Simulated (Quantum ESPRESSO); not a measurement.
# BP (F-43m): what a setting does to the phonons, part 2 of 4

Aim: how the phonons of BP (F-43m) move with one setting, and at what cost.

Quantum ESPRESSO 7.5; DFT LDA, scalar-relativistic, plane waves, PseudoDojo norm-conserving pseudopotentials.

So far. Step 2 (A first look): A gap of 1.3 eV opens on this mesh, so the crystal is taken as an insulator; the start stands at -5.4 GPa. Step 4 (Self-consistent run for the response): The cell stands at -0.01 GPa, close enough for phonons. The relaxed cell has a = 4.487 Å (conventional setting).

## Step 5: Zone-centre response

At q = 0 one unit cell holds all displacements; symmetry groups them into irreducible representations that are solved one by one. The response to a field gives ε∞ and the Born charges, which polar modes need.

File ph.in:

```
phonons
&INPUTPH
  prefix = 'x'
  outdir = './tmp'
  fildyn = 'g.dyn'
  tr2_ph = 1.0d-18
  epsil  = .true.
/
0.000000000000 0.000000000000 0.000000000000
```

Command:

```bash
OMP_NUM_THREADS=1 mpirun -n 8 ph.x -nk 8 -in ph.in > ph.out
```

The log of the run:

```text
[banners, grids, parts of the stress and lines that vanish by symmetry left out]
[banner, memory and clock lines left out]
Program PHONON v.7.5

     ./tmp/x.save/

     IMPORTANT: XC functional enforced from input :
     Exchange-correlation= PW
                           (   1   4   0   0   0   0   0)
     Any further DFT definition will be discarded
     Please, verify this is what you really want

     G-vector sticks info

     Reading collected, re-writing distributed wavefunctions in ./tmp/

     Number and degeneracy of irreps per q-point
       N         xq(1)         xq(2)         xq(3)   N irreps
       1   0.000000000   0.000000000   0.000000000       2
        3   3

     Calculation of q =    0.0000000   0.0000000   0.0000000

     phonons

     bravais-lattice index     =            2
     lattice parameter (alat)  =       8.4794  a.u.
     unit-cell volume          =     152.4179 (a.u.)^3
     number of atoms/cell      =            2
     number of atomic types    =            2
     kinetic-energy cut-off    =      84.0000  Ry
     charge density cut-off    =     336.0000  Ry
     convergence threshold     =      1.0E-18
     beta                      =       0.7000
     number of iterations used =            4
     Exchange-correlation= PW
                           (   1   4   0   0   0   0   0)

     celldm(1)=    8.47940  celldm(2)=    0.00000  celldm(3)=    0.00000
     celldm(4)=    0.00000  celldm(5)=    0.00000  celldm(6)=    0.00000

     crystal axes: (cart. coord. in units of alat)
               a(1) = ( -0.5000  0.0000  0.5000 )
               a(2) = (  0.0000  0.5000  0.5000 )
               a(3) = ( -0.5000  0.5000  0.0000 )

     reciprocal axes: (cart. coord. in units 2 pi/alat)
               b(1) = ( -1.0000 -1.0000  1.0000 )
               b(2) = (  1.0000  1.0000  1.0000 )
               b(3) = ( -1.0000  1.0000 -1.0000 )

     Atoms inside the unit cell:

     Cartesian axes

     site n.  atom      mass           positions (alat units)
        1  B      10.8100   tau(    1) = (    0.00000    0.00000    0.00000  )
        2  P      30.9738   tau(    2) = (   -0.25000    0.25000    0.25000  )

     Computing dynamical matrix for
                    q = (   0.0000000   0.0000000   0.0000000 )

     25 Sym.Ops. (with q -> -q+G )

     G cutoff =  611.9419  (  15905 G-vectors)     FFT grid: ( 36, 36, 36)
     number of k points=    72
                       cart. coord. in units 2pi/alat
        k(    1) = (   0.0000000   0.0000000   0.0000000), wk =   0.0011574
        k(    2) = (  -0.0833333   0.0833333  -0.0833333), wk =   0.0092593
        k(    3) = (  -0.1666667   0.1666667  -0.1666667), wk =   0.0092593
        [... further k-points left out ...]

     PseudoPot. # 1 for B  read from file:
     ./pseudo/B.upf
     Pseudo is Norm-conserving + core correction, Zval =  3.0
     Using radial grid of 1498 points,  4 beta functions with:
                l(1) =   0
                l(2) =   0
                l(3) =   1
                l(4) =   1

     PseudoPot. # 2 for P  read from file:
     ./pseudo/P.upf
     Pseudo is Norm-conserving + core correction, Zval =  5.0
     Using radial grid of 1298 points,  6 beta functions with:
                l(1) =   0
                l(2) =   0
                l(3) =   1
                l(4) =   1
                l(5) =   2
                l(6) =   2

     Mode symmetry, T_d (-43m)  point group:

     Electric field:
     Dielectric constant
     Born effective charges as d Force / d E

     Atomic displacements:
     There are    2 irreducible representations

     Representation     1      3 modes -  To be done

     Representation     2      3 modes -  To be done

     Alpha used in Ewald sum =   2.8000

     Electric Fields Calculation

      iter #   1   av.it.:   6.4
      thresh= 1.000E-02 alpha_mix =  0.700 |ddv_scf|^2 =  5.779E-08

      iter #   2   av.it.:  11.7
      thresh= 2.404E-05 alpha_mix =  0.700 |ddv_scf|^2 =  1.068E-09

      iter #   3   av.it.:  11.8
      thresh= 3.268E-06 alpha_mix =  0.700 |ddv_scf|^2 =  2.419E-11

      iter #   4   av.it.:  12.0
      thresh= 4.919E-07 alpha_mix =  0.700 |ddv_scf|^2 =  1.181E-13

      iter #   5   av.it.:  11.3
      thresh= 3.437E-08 alpha_mix =  0.700 |ddv_scf|^2 =  5.805E-15

      iter #   6   av.it.:  11.4
      thresh= 7.619E-09 alpha_mix =  0.700 |ddv_scf|^2 =  2.400E-17

      iter #   7   av.it.:  11.6
      thresh= 4.899E-10 alpha_mix =  0.700 |ddv_scf|^2 =  5.333E-19

     End of electric fields calculation

          Dielectric constant in cartesian axis

          (       9.159297009       0.000000000       0.000000000 )
          (       0.000000000       9.159297009       0.000000000 )
          (       0.000000000       0.000000000       9.159297009 )

          Effective charges (d Force / dE) in cartesian axis without acoustic sum rule applied (asr)

           atom    1  B     Mean Z*:       -0.64515
      Ex  (       -0.64515        0.00000       -0.00000 )
      Ey  (        0.00000       -0.64515       -0.00000 )
      Ez  (       -0.00000       -0.00000       -0.64515 )
           atom    2  P     Mean Z*:        0.64151
      Ex  (        0.64151        0.00000        0.00000 )
      Ey  (        0.00000        0.64151       -0.00000 )
      Ez  (        0.00000       -0.00000        0.64151 )

          Effective charges Sum: Mean:       -0.00364
             -0.00364        0.00000        0.00000
              0.00000       -0.00364       -0.00000
              0.00000       -0.00000       -0.00364

          Effective charges (d Force / dE) in cartesian axis with asr applied:
           atom    1  B     Mean Z*:       -0.64333
      E*x (       -0.64333        0.00000       -0.00000 )
      E*y (        0.00000       -0.64333        0.00000 )
      E*z (       -0.00000        0.00000       -0.64333 )
           atom    2  P     Mean Z*:        0.64333
      E*x (        0.64333       -0.00000        0.00000 )
      E*y (       -0.00000        0.64333       -0.00000 )
      E*z (        0.00000       -0.00000        0.64333 )

     Representation #   1 modes #   1   2   3

     Self-consistent Calculation

      iter #   1   av.it.:   6.6
      thresh= 1.000E-02 alpha_mix =  0.700 |ddv_scf|^2 =  4.139E-08

      iter #   2   av.it.:  11.8
      thresh= 2.034E-05 alpha_mix =  0.700 |ddv_scf|^2 =  9.436E-10

      iter #   3   av.it.:  11.7
      thresh= 3.072E-06 alpha_mix =  0.700 |ddv_scf|^2 =  6.047E-11

      iter #   4   av.it.:  11.4
      thresh= 7.776E-07 alpha_mix =  0.700 |ddv_scf|^2 =  1.531E-13

      iter #   5   av.it.:  11.5
      thresh= 3.912E-08 alpha_mix =  0.700 |ddv_scf|^2 =  5.704E-15

      iter #   6   av.it.:  11.9
      thresh= 7.553E-09 alpha_mix =  0.700 |ddv_scf|^2 =  1.402E-17

      iter #   7   av.it.:  11.8
      thresh= 3.744E-10 alpha_mix =  0.700 |ddv_scf|^2 =  5.874E-19

     End of self-consistent calculation

     Convergence has been achieved

     Representation #   2 modes #   4   5   6

     Self-consistent Calculation

      iter #   1   av.it.:   7.0
      thresh= 1.000E-02 alpha_mix =  0.700 |ddv_scf|^2 =  4.173E-08

      iter #   2   av.it.:  12.1
      thresh= 2.043E-05 alpha_mix =  0.700 |ddv_scf|^2 =  1.651E-10

      iter #   3   av.it.:  12.0
      thresh= 1.285E-06 alpha_mix =  0.700 |ddv_scf|^2 =  1.002E-11

      iter #   4   av.it.:  12.1
      thresh= 3.165E-07 alpha_mix =  0.700 |ddv_scf|^2 =  6.783E-14

      iter #   5   av.it.:  12.0
      thresh= 2.605E-08 alpha_mix =  0.700 |ddv_scf|^2 =  1.671E-15

      iter #   6   av.it.:  12.2
      thresh= 4.088E-09 alpha_mix =  0.700 |ddv_scf|^2 =  7.057E-18

      iter #   7   av.it.:  11.9
      thresh= 2.657E-10 alpha_mix =  0.700 |ddv_scf|^2 =  2.754E-19

     End of self-consistent calculation

     Convergence has been achieved

     Number of q in the star =    1
     List of q in the star:
          1   0.000000000   0.000000000   0.000000000

          Dielectric constant in cartesian axis

          (       9.159297009       0.000000000       0.000000000 )
          (       0.000000000       9.159297009       0.000000000 )
          (       0.000000000       0.000000000       9.159297009 )

          Effective charges (d Force / dE) in cartesian axis without acoustic sum rule applied (asr)

           atom    1  B     Mean Z*:       -0.64515
      Ex  (       -0.64515        0.00000       -0.00000 )
      Ey  (        0.00000       -0.64515       -0.00000 )
      Ez  (       -0.00000       -0.00000       -0.64515 )
           atom    2  P     Mean Z*:        0.64151
      Ex  (        0.64151        0.00000        0.00000 )
      Ey  (        0.00000        0.64151       -0.00000 )
      Ez  (        0.00000       -0.00000        0.64151 )

          Effective charges Sum: Mean:       -0.00364
             -0.00364        0.00000        0.00000
              0.00000       -0.00364       -0.00000
              0.00000       -0.00000       -0.00364

          Effective charges (d Force / dE) in cartesian axis with asr applied:
           atom    1  B     Mean Z*:       -0.64333
      E*x (       -0.64333        0.00000       -0.00000 )
      E*y (        0.00000       -0.64333        0.00000 )
      E*z (       -0.00000        0.00000       -0.64333 )
           atom    2  P     Mean Z*:        0.64333
      E*x (        0.64333       -0.00000        0.00000 )
      E*y (       -0.00000        0.64333       -0.00000 )
      E*z (        0.00000       -0.00000        0.64333 )

     Diagonalizing the dynamical matrix

     q = (    0.000000000   0.000000000   0.000000000 )

 **************************************************************************
     freq (    1) =      -0.014187 [THz] =      -0.473226 [cm-1]
     freq (    2) =      -0.014187 [THz] =      -0.473226 [cm-1]
     freq (    3) =      -0.014187 [THz] =      -0.473226 [cm-1]
     freq (    4) =      24.617866 [THz] =     821.163621 [cm-1]
     freq (    5) =      24.617866 [THz] =     821.163621 [cm-1]
     freq (    6) =      24.617866 [THz] =     821.163621 [cm-1]
 **************************************************************************

     Mode symmetry, T_d (-43m)  point group:

     freq (   1-   3) =         -0.5  [cm-1]   --> T_2  G_15 P_4   I+R
     freq (   4-   6) =        821.2  [cm-1]   --> T_2  G_15 P_4   I+R
```

The job ended after 25 s (8 MPI ranks of Arm Neoverse V2, shared host; 3.2 min of CPU time).

Numbers from this step:

```
miss of the charge sum rule                                       : 0.003640 e
largest acoustic frequency at the zone centre before the sum rule : -0.47 cm⁻¹
highest optical zone-centre mode (no LO-TO term)                  : 821.2 cm⁻¹
lowest optical zone-centre mode                                   : 821.2 cm⁻¹
mean high-frequency dielectric constant                           : 9.159
largest Born charge in size (third of the trace)                  : 0.6452 e
```

Born charge (rows field, columns displacement), before the sum rule (e), principal values of the symmetric part by kind of site:

| atom | atoms with these values | low | middle | high | mean |
| --- | --- | --- | --- | --- | --- |
| B1 | 1 | -0.6452 | -0.6452 | -0.6452 | -0.6452 |
| P2 | 1 | 0.6415 | 0.6415 | 0.6415 | 0.6415 |

In full for B1:

```
-0.6452  0.0000  0.0000
 0.0000 -0.6452  0.0000
 0.0000  0.0000 -0.6452
```

High-frequency dielectric tensor:

```
9.16 0.00 0.00
0.00 9.16 0.00
0.00 0.00 9.16
```

The acoustic modes at Γ come out as far as 0.5 cm⁻¹ from zero, where they should vanish, a small numerical error; the Born charges miss their sum rule by 0.0036 e, which is good.

## Step 6: Zone-centre analysis

A rigid shift of the crystal must cost nothing, but grids and finite bases break this; the acoustic sum rule is imposed before the matrix is diagonalised again. With Born charges the intensities follow, and the static dielectric tensor.

File dynmat.in:

```
&INPUT
  fildyn = 'g.dyn'
  asr    = 'simple'
  fileig = 'dynmat.eig'
  lperm  = .true.
/
```

Command:

```bash
dynmat.x -in dynmat.in > dynmat.out
```

The log of the run:

```text
[banner, memory and clock lines left out]
Program DYNMAT v.7.5

     Reading Dynamical Matrix from file g.dyn
     ...Force constants read
     ...epsilon and Z* read
     A direction for q was not specified:TO-LO splitting will be absent

     Polarizability (A^3 units)
     multiply by 0.268834 for Clausius-Mossotti correction
        14.665007    0.000000    0.000000
         0.000000   14.665007    0.000000
         0.000000    0.000000   14.665007

     IR activities are in (D/A)^2/amu units

# mode   [cm-1]    [THz]      IR
    1      0.00    0.0000    0.0000
    2      0.00    0.0000    0.0000
    3      0.00    0.0000    0.0000
    4    821.16   24.6179    1.1916
    5    821.16   24.6179    1.1916
    6    821.16   24.6179    1.1916

Electronic dielectric permittivity tensor (relative, adimensional)
         9.159297    0.000000    0.000000
         0.000000    9.159297    0.000000
         0.000000    0.000000    9.159297

 ... with zone-center polar mode contributions
         9.326166    0.000000    0.000000
         0.000000    9.326166    0.000000
         0.000000    0.000000    9.326166
```

The job ended after 0.45 s (1 thread).

Numbers from this step:

| Property | Result |
| --- | --- |
| mean static dielectric constant | 9.326 |

Unit eigenvectors of the mass-weighted matrix after the sum rule; no LO-TO term. The modes at Γ (shares of kinetic energy by element, %):

| mode | frequency (cm⁻¹) | symmetry | B % | P % |
| --- | --- | --- | --- | --- |
| 1 | 0.0 | acoustic | 26 | 74 |
| 2 | 0.0 | acoustic | 26 | 74 |
| 3 | 0.0 | acoustic | 26 | 74 |
| 4 | 821.2 | T2 | 74 | 26 |
| 5 | 821.2 | T2 | 74 | 26 |
| 6 | 821.2 | T2 | 74 | 26 |

Displacements in mode 5 (821.2 cm⁻¹), the largest set to 1:
```
B1   0.00  0.00  1.00
P2   0.00  0.00 -0.35
```

Degenerate modes summed, no LO-TO term. Lines of the infrared spectrum (strongest = 100):

| position (cm⁻¹) | lines merged | label | IR intensity, relative |
| --- | --- | --- | --- |
| 821 | 3 | T2 | 100 |

Static dielectric tensor (ions relaxed, fixed cell):

```
9.33 0.00 0.00
0.00 9.33 0.00
0.00 0.00 9.33
```

The rule moves no optical mode by more than 0.1 cm⁻¹.

## Step 7: The LO-TO splitting (1 0 0)

A longitudinal polar mode sets up a macroscopic field that stiffens it; the term hangs on the direction from which q goes to zero.

File dynmat.in:

```
&INPUT
  fildyn = 'g.dyn'
  asr    = 'simple'
  fileig = 'dynmat.eig'
  q(1)   = 1.0
  q(2)   = 0.0
  q(3)   = 0.0
/
```

Command:

```bash
dynmat.x -in dynmat.in > dynmat.out
```

The log of the run:

```text
[banner, memory and clock lines left out]
Program DYNMAT v.7.5

     Reading Dynamical Matrix from file g.dyn
     ...Force constants read
     ...epsilon and Z* read

     Polarizability (A^3 units)
     multiply by 0.268834 for Clausius-Mossotti correction
        14.665007    0.000000    0.000000
         0.000000   14.665007    0.000000
         0.000000    0.000000   14.665007

     IR activities are in (D/A)^2/amu units

# mode   [cm-1]    [THz]      IR
    1      0.00    0.0000    0.0000
    2      0.00    0.0000    0.0000
    3      0.00    0.0000    0.0000
    4    821.16   24.6179    1.1916
    5    821.16   24.6179    1.1916
    6    828.61   24.8411    1.1916
```

Run time: 0.45 s. Hardware: 1 thread.

This step gave:

- highest mode moved by the LO-TO term: 828.6 cm⁻¹

Zone-centre frequencies as printed; negative means imaginary. Modes:

| mode | frequency (cm⁻¹) |
| --- | --- |
| 1 | 0 |
| 2 | 0 |
| 3 | 0 |
| 4 | 821.2 |
| 5 | 821.2 |
| 6 | 828.6 |

The field moves one mode, from 821 to 829 cm⁻¹; the others stay.

## Step 8: Self-consistent run for the response, k mesh 4×4×4

The response is a sum over the zone, so the k mesh is scanned at a fixed cell.

File scf.in:

```
&CONTROL
  calculation = 'scf'
  prefix      = 'x'
  outdir      = './tmp'
  pseudo_dir  = './pseudo'
  tprnfor     = .true.
  tstress     = .true.
/
&SYSTEM
  ibrav       = 2
  celldm(1)   = 8.47940402
  nat         = 2
  ntyp        = 2
  ecutwfc     = 84.0
  occupations = 'fixed'
  nbnd        = 6
/
&ELECTRONS
  conv_thr         = 1.0d-12
  mixing_beta      = 0.7
  electron_maxstep = 100
/
ATOMIC_SPECIES
 B      10.8100  B.upf
 P      30.9738  P.upf
ATOMIC_POSITIONS crystal
 B      0.000000000   0.000000000   0.000000000
 P      0.250000000   0.250000000   0.250000000
K_POINTS automatic
 4 4 4 0 0 0
```

Command:

```bash
OMP_NUM_THREADS=1 mpirun -n 8 pw.x -nk 8 -in scf.in > scf.out
```

The log of the run:

```text
[banners, grids, parts of the stress and lines that vanish by symmetry left out]
[banner, memory and clock lines left out]
Program PWSCF v.7.5

[...]
kinetic-energy cutoff     =      84.0000  Ry
     charge density cutoff     =     336.0000  Ry
     scf convergence threshold =      1.0E-12
[...]
Exchange-correlation= SLA  PW   NOGX NOGC
                           (   1   4   0   0   0   0   0)
[...]
24 Sym. Ops. (no inversion) found
[...]
number of k points=     8
[...]
End of self-consistent calculation
[...]
highest occupied, lowest unoccupied level (ev):     9.5246   10.7537
!    total energy              =     -19.87909553 Ry
[...]
convergence has been achieved in   9 iterations
[...]
atom    1 type  1   force =     0.00000000    0.00000000    0.00000000
     atom    2 type  2   force =     0.00000000    0.00000000    0.00000000
     Total force =     0.000000     Total SCF correction =     0.000000
[...]
total   stress  (Ry/bohr**3)                   (kbar)     P=       11.06
[...]
XML data file, charge density, pseudopotentials, collected wavefunctions
```

Run time: 1 s. Hardware: 8 MPI ranks.

## Step 9: Linear response at Γ, k mesh 4×4×4

It starts from a fresh copy of the ground state of step 8.

Changes to ph.in since step 5:

```diff
@@ -4,3 +4,3 @@
   outdir = './tmp'
-  fildyn = 'g.dyn'
+  fildyn = 's.dyn'
   tr2_ph = 1.0d-18
```

Command:

```bash
OMP_NUM_THREADS=1 mpirun -n 8 ph.x -nk 8 -in ph.in > ph.out
```

The log of the run:

```text
[banners, grids, parts of the stress and lines that vanish by symmetry left out]
[banner, memory and clock lines left out]
Program PHONON v.7.5

[...]
Exchange-correlation= PW
                           (   1   4   0   0   0   0   0)
[...]
kinetic-energy cut-off    =      84.0000  Ry
     charge density cut-off    =     336.0000  Ry
     convergence threshold     =      1.0E-18
[...]
Exchange-correlation= PW
                           (   1   4   0   0   0   0   0)
[...]
q = (   0.0000000   0.0000000   0.0000000 )
     25 Sym.Ops. (with q -> -q+G )
     G cutoff =  611.9419  (  15905 G-vectors)     FFT grid: ( 36, 36, 36)
     number of k points=     8
[...]
Mode symmetry, T_d (-43m)  point group:
[...]
Dielectric constant
[...]
End of electric fields calculation
          Dielectric constant in cartesian axis
          (      13.673196213      -0.000000000      -0.000000000 )
[...]
Ey  (        0.00000       -1.34614       -0.00000 )
      Ez  (        0.00000       -0.00000       -1.34614 )
           atom    2  P     Mean Z*:       -0.15792
      Ex  (       -0.15792       -0.00000       -0.00000 )
      Ey  (       -0.00000       -0.15792        0.00000 )
      Ez  (       -0.00000        0.00000       -0.15792 )
          Effective charges Sum: Mean:       -1.50407
[...]
Effective charges (d Force / dE) in cartesian axis with asr applied:
           atom    1  B     Mean Z*:       -0.59411
[...]
atom    2  P     Mean Z*:        0.59411
[...]
q = (    0.000000000   0.000000000   0.000000000 )
[...]
freq (    1) =       0.015422 [THz] =       0.514418 [cm-1]
     freq (    2) =       0.015422 [THz] =       0.514418 [cm-1]
     freq (    3) =       0.015422 [THz] =       0.514418 [cm-1]
     freq (    4) =      25.084473 [THz] =     836.727969 [cm-1]
     freq (    5) =      25.084473 [THz] =     836.727969 [cm-1]
     freq (    6) =      25.084473 [THz] =     836.727969 [cm-1]
[...]
Mode symmetry, T_d (-43m)  point group:
     freq (   1-   3) =          0.5  [cm-1]   --> T_2  G_15 P_4   I+R
     freq (   4-   6) =        836.7  [cm-1]   --> T_2  G_15 P_4   I+R
```

Wall time 4.6 s (8 MPI ranks).

## Step 10: Self-consistent run for the response, k mesh 6×6×6

Changes to scf.in since step 8:

```diff
@@ -29,2 +29,2 @@
 K_POINTS automatic
- 4 4 4 0 0 0
+ 6 6 6 0 0 0
```

Command:

```bash
OMP_NUM_THREADS=1 mpirun -n 8 pw.x -nk 8 -in scf.in > scf.out
```

The log of the run:

```text
[banners, grids, parts of the stress and lines that vanish by symmetry left out]
[banner, memory and clock lines left out]
Program PWSCF v.7.5

[...]
kinetic-energy cutoff     =      84.0000  Ry
     charge density cutoff     =     336.0000  Ry
     scf convergence threshold =      1.0E-12
[...]
Exchange-correlation= SLA  PW   NOGX NOGC
                           (   1   4   0   0   0   0   0)
[...]
24 Sym. Ops. (no inversion) found
[...]
number of k points=    16
[...]
c_bands:  1 eigenvalues not converged
[...]
End of self-consistent calculation
[...]
highest occupied, lowest unoccupied level (ev):     9.4896   10.7439
!    total energy              =     -19.89080950 Ry
[...]
convergence has been achieved in  11 iterations
[...]
atom    1 type  1   force =     0.00000000    0.00000000    0.00000000
     atom    2 type  2   force =     0.00000000    0.00000000    0.00000000
     Total force =     0.000000     Total SCF correction =     0.000000
[...]
total   stress  (Ry/bohr**3)                   (kbar)     P=        1.27
[...]
XML data file, charge density, pseudopotentials, collected wavefunctions
```

Elapsed: 1.3 s, on 8 MPI ranks; 9.9 s of CPU time.

(Continued in part 3 of 4.)

[Host names and launcher messages were left out of these logs when they were recorded.]

[Logs are printed without paths, hosts, clocks, repeated set-up lines and the standing remarks that a program may print on its own settings, such as how far it seeks lower states.]

[Hosts, paths, dates, database ids (printed as entryN), source tags and the programs' standing remarks are cut or masked in the printed files.]
